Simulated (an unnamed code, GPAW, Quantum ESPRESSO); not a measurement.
# The (010) face of SrPb (16-atom slab): surface electronic structure, part 3 of 7

Wanted: the bands by layer, the work function or ionisation potential, and valence spectra of the (010) face of SrPb (16-atom slab).

What experiments report for this system:
- Band energy, surface Dirac point on Gamma-bar to X-bar line, energy below the Fermi level (binding energy): 20 meV (ARPES; flux-grown single crystal, cleaved in situ; 200 K; Surface-state crossing, not bulk; measured at 200 K to see bands above the Fermi level; depends on real cleavage surface, differs from ideal tight-binding surface calculation.). “Discovery of \^C2 rotation anomaly in topological crystalline insulator SrPb”, 2021, arxiv:2104.04717.

unnamed code, Quantum ESPRESSO 7.5 and GPAW 26.7.0; DFT, LDA, plane-wave PAW, default files, scalar-relativistic (the session's first sound run).

So far, work function, upper face (eV): step 3 (relaxation) 2.58; step 4 (layer-resolved bands, DOS and potential) 2.57.

### Step 5. With spin–orbit coupling

This step: DFT, LDA, plane-wave PAW, default files, with spin-orbit coupling (unnamed code).

Spin–orbit coupling splits and shifts levels of heavy atoms, so the bands are solved again with spinors.

input.yaml

```yaml
crystal:
  lattice:
    - [5.018, 0.0, 0.0]
    - [0.0, 4.648, 0.0]
    - [0.0, 0.0, 35.57372]
  atoms:
    - { symbol: Sr, position: [1.0, 0.75, 0.7932998778] }
    - { symbol: Pb, position: [0.5, 0.25, 0.7817236245] }
    - { symbol: Pb, position: [0.5, 0.75, 0.7241993556] }
    - { symbol: Sr, position: [1.0, 0.25, 0.7076282631] }
    - { symbol: Sr, position: [0.5, 0.75, 0.6297740857] }
    - { symbol: Pb, position: [1.0, 0.25, 0.612764142] }
    - { symbol: Pb, position: [1.0, 0.75, 0.559132416] }
    - { symbol: Sr, position: [0.5, 0.25, 0.540567588] }
    - { symbol: Sr, position: [1.0, 0.75, 0.459432412] }
    - { symbol: Pb, position: [0.5, 0.25, 0.440867584] }
    - { symbol: Pb, position: [0.5, 0.75, 0.387235858] }
    - { symbol: Sr, position: [1.0, 0.25, 0.3702259143] }
    - { symbol: Sr, position: [0.5, 0.75, 0.2923717369] }
    - { symbol: Pb, position: [1.0, 0.25, 0.2758006444] }
    - { symbol: Pb, position: [1.0, 0.75, 0.2182763755] }
    - { symbol: Sr, position: [0.5, 0.25, 0.2067001222] }
kpoints:
  mp_grid: { grid: [8, 8, 1] }
  band_path:
    path:
      - [0.5, 0.0, 0.0]
      - [0.0, 0.0, 0.0]
      - [0.0, 0.5, 0.0]
      - [0.5, 0.5, 0.0]
      - [0.5, 0.0, 0.0]
    npoints: 15
scf:
  occupations: { method: fermi_dirac, width: 0.05 }
  n_extra_bands: 58
hamiltonian:
  xc: lda
  pseudopotentials: { kind: paw_fr }
output:
  forces: true
  write_potential: true
  volumetric_format: []
  fatbands: true
magnetization:
  noncollinear: true
  spin_orbit: true
```

Started as:

```
> dft run input.yaml --threads 4 --pin off --max-ram 14336MiB --backend cpu --events-out ev --progress --plain --runs-dir out
```

Numbers of over 12 decimals in the logs are rounded to 6 here.

What it wrote:

```text
scf.n_extra_bands = 58 over 192 filled bands (N_el = 192.0): the run solves 250 bands
Engine: dft, aarch64-unknown-linux-gnu
Pseudopotentials: kind: paw_fr
Pseudopotential: Sr, paw_fr, valence charge 10, recommended cutoff 420 eV (normal), Sr.paw#standard-fr
Pseudopotential: Pb, paw_fr, valence charge 14, recommended cutoff 420 eV (normal), Pb.paw#standard-fr
Functional definition: SPW92
  exchange = slater_x
  correlation = pw_c
non-collinear run that drives no moment, with spin-orbit: no starting moment large enough to seed its density (crystal.atoms[].spin), no starting occupations that ask for one, no magnetisation constraint and no magnetic field, so the semilocal B_xc is pinned to zero
Crystal: 16 atoms, lattice volume = 829.709 Å³
Basis set: ecut = 420 eV, 16285 PW (Γ)
Bands: 250, of which v1, the nominal top of the filled ones, is band 192 counted from 1 (191 counted from 0)
Symmetry: 8 space group operations + 8 with time reversal
Magnetic group: BNS 59.406 (UNI 504), of the structure as read, at distance tolerance 9.4e-5 Å
k-points: 25 of 64
Projection manifold: j_resolved (fully-relativistic pseudo-atomic orbitals)
Non-local potential: Sr, projectors of the file, l = 0: 3, l = 1: 4, l = 2: 4
Non-local potential: Pb, projectors of the file, l = 0: 2, l = 1: 4, l = 2: 4, l = 3: 4
PAW form: soft (Blöchl's): semilocal exchange-correlation on the pseudo side does not see the compensation charge
PAW frozen core: Sr, regenerated for the run's functional, and the local potential with it (the file was generated under x = pbe(κ = 0.804, μ = 0.219515), c = pbe(β = 0.066725))
PAW frozen core: Pb, regenerated for the run's functional, and the local potential with it (the file was generated under x = pbe(κ = 0.804, μ = 0.219515), c = pbe(β = 0.066725))
PAW one-centre angular grid: Sr, 110 points (default); XC on 64 Gauss nodes
PAW one-centre angular grid: Pb, 590 points (default); XC on 64 Gauss nodes
Initial density: superposition of atomic densities (neutral atoms: chi_scale 0, normalization atom)
Initial wavefunctions: pseudopotential atomic-orbital guess
Functional: x = slater, c = lda
SCF iter   1: F=—  HF=-120685.049756 eV  |F-HF|=—  |Δ(HF+E_count)|=         —  Δρ=1.59e-2  dr2=1.08e1  dr2_m=0.00e0 (ungated)  ethr=3.10e-3  |M|=0.00e0 ∫|m|=0.00e0 μB  |m|>n=0.0e0 m-floor=0.0e0 τ_xc=0.0e0  β_m=1.00  ⟨swp⟩=10.6  Hψ=19491  notcnv=0  defer=650
preconditioner: auto → LDOS  [metal: Δε(μ)=0.005 eV  Ē_g=15.861 eV  σ=0.050 eV  W_gap=0.02  n_scr=152 (ndim 8)  ℏωp=17.1 eV  f_vac=0.299  D(μ)=4.51/eV (n_scr^D=10)  β→1.0]
spin=Noncollinear: LDOS preconditioning applied to the charge; magnetization (m_x, m_y, m_z) channels mix plain (no charge-response kernel on spin).
SCF iter   2: F=—  HF=-120685.067843 eV  |F-HF|=—  |Δ(HF+E_count)|=   1.81e-2  Δρ=1.32e-2  dr2=5.20e1  dr2_m=0.00e0 (ungated)  ethr=3.10e-3  |M|=0.00e0 ∫|m|=0.00e0 μB  |m|>n=0.0e0 m-floor=0.0e0 τ_xc=0.0e0  β_m=0.54  ⟨swp⟩=9.4  Hψ=9276  notcnv=0  defer=938  recentre
SCF iter   3: F=—  HF=-120683.054948 eV  |F-HF|=—  |Δ(HF+E_count)|=    2.01e0  Δρ=6.46e-3  dr2=3.33e0  dr2_m=0.00e0 (ungated)  ethr=3.10e-3  |M|=0.00e0 ∫|m|=0.00e0 μB  |m|>n=0.0e0 m-floor=0.0e0 τ_xc=0.0e0  β_m=0.86  ⟨swp⟩=6.3  Hψ=9016  notcnv=0  defer=822
SCF iter   4: F=—  HF=-120682.573705 eV  |F-HF|=—  |Δ(HF+E_count)|=   4.81e-1  Δρ=1.94e-3  dr2=2.33e-1  dr2_m=0.00e0 (ungated)  ethr=1.74e-3  |M|=0.00e0 ∫|m|=0.00e0 μB  |m|>n=0.0e0 m-floor=0.0e0 τ_xc=0.0e0  β_m=0.79  ⟨swp⟩=5.2  Hψ=5473  notcnv=0  defer=880
SCF iter   5: F=—  HF=-120682.547892 eV  |F-HF|=—  |Δ(HF+E_count)|=   2.58e-2  Δρ=5.20e-4  dr2=1.59e-2  dr2_m=0.00e0 (ungated)  ethr=1.22e-4  |M|=0.00e0 ∫|m|=0.00e0 μB  |m|>n=0.0e0 m-floor=0.0e0 τ_xc=0.0e0  β_m=0.78  ⟨swp⟩=5.0  Hψ=5707  notcnv=0  defer=914
SCF iter   6: F=—  HF=-120682.546522 eV  |F-HF|=—  |Δ(HF+E_count)|=   1.37e-3  Δρ=1.95e-4  dr2=6.68e-4  dr2_m=0.00e0 (ungated)  ethr=8.28e-6  |M|=0.00e0 ∫|m|=0.00e0 μB  |m|>n=0.0e0 m-floor=0.0e0 τ_xc=0.0e0  β_m=0.78  ⟨swp⟩=2.2  Hψ=4761  notcnv=0  defer=908
SCF iter   7: F=—  HF=-120682.546495 eV  |F-HF|=—  |Δ(HF+E_count)|=   2.69e-5  Δρ=7.69e-5  dr2=1.11e-4  dr2_m=0.00e0 (ungated)  ethr=3.48e-7  |M|=0.00e0 ∫|m|=0.00e0 μB  |m|>n=0.0e0 m-floor=0.0e0 τ_xc=0.0e0  β_m=0.74  ⟨swp⟩=2.6  Hψ=5015  notcnv=0  defer=906
SCF iter   8: F=—  HF=-120682.546481 eV  |F-HF|=—  |Δ(HF+E_count)|=   1.41e-5  Δρ=1.47e-5  dr2=4.20e-6  dr2_m=0.00e0 (ungated)  ethr=5.76e-8  |M|=0.00e0 ∫|m|=0.00e0 μB  |m|>n=0.0e0 m-floor=0.0e0 τ_xc=0.0e0  β_m=0.79  ⟨swp⟩=2.1  Hψ=4688  notcnv=0  defer=904
SCF iter   9: F=—  HF=-120682.546832 eV  |F-HF|=—  |Δ(HF+E_count)|=   3.50e-4  Δρ=5.51e-6  dr2=5.05e-7  dr2_m=0.00e0 (ungated)  ethr=2.19e-9  |M|=0.00e0 ∫|m|=0.00e0 μB  |m|>n=0.0e0 m-floor=0.0e0 τ_xc=0.0e0  β_m=0.77  ⟨swp⟩=2.3  Hψ=5337  notcnv=0  defer=904
iter 10 met the thresholds in force, and the SCF goes on: an eigenvalue changes by 136.58 meV, over its tolerance of 10.00 meV (output.eigenvalues, Limitations)
SCF iter  10: F=-120682.546832 eV  HF=-120682.546832 eV  |F-HF|=5.29e-8  |Δ(HF+E_count)|=   2.52e-9  Δρ=2.01e-6  dr2=8.87e-8  dr2_m=0.00e0 (ungated)  ethr=5.21e-11  |M|=0.00e0 ∫|m|=0.00e0 μB  |m|>n=0.0e0 m-floor=0.0e0 τ_xc=0.0e0  β_m=0.73  ⟨swp⟩=29.1  Hψ=36504  notcnv=0
iter 11 met the thresholds in force, and the SCF goes on: an eigenvalue changes by 136.58 meV, over its tolerance of 10.00 meV (output.eigenvalues, Limitations)
SCF iter  11: F=-120682.546832 eV  HF=-120682.546832 eV  |F-HF|=8.29e-10  |Δ(HF+E_count)|=   4.05e-9  Δρ=4.88e-7  dr2=3.85e-9  dr2_m=0.00e0 (ungated)  ethr=4.62e-11  |M|=0.00e0 ∫|m|=0.00e0 μB  |m|>n=0.0e0 m-floor=0.0e0 τ_xc=0.0e0  β_m=0.79  ⟨swp⟩=8.3  Hψ=20694  notcnv=0
SCF iter  12: F=-120682.546832 eV  HF=-120682.546832 eV  |F-HF|=6.11e-10  |Δ(HF+E_count)|=  4.95e-10  Δρ=2.09e-7  dr2=9.55e-10  dr2_m=0.00e0 (ungated)  ethr=2.00e-12  |M|=0.00e0 ∫|m|=0.00e0 μB  |m|>n=0.0e0 m-floor=0.0e0 τ_xc=0.0e0  ⟨swp⟩=6.1  Hψ=17841  notcnv=0
SCF 1 converged in 12 iterations: F = -120682.546832 eV  dr2 = 9.55e-10
[...]
NSCF: frozen V_eff on 61 k-points
```

Elapsed: 27 min, on 4 threads of Arm Neoverse V2, shared host; peak memory 12 GiB.

The run was cut off at the time limit after its SCF cycle had converged; no result of it is taken.

[end of part 3 of 7]

[Logs are printed without paths, hosts, clocks, repeated set-up lines and the standing remarks that a program may print on its own settings, such as how far it seeks lower states.]

[Hosts, paths, dates, database ids (printed as entryN), source tags and the programs' standing remarks are cut or masked in the printed files.]

[Maps of the electrostatic potential energy from the unnamed code leave out the sawtooth potential of an applied field or a dipole correction, so their vacuum need not be flat; work functions include it.]
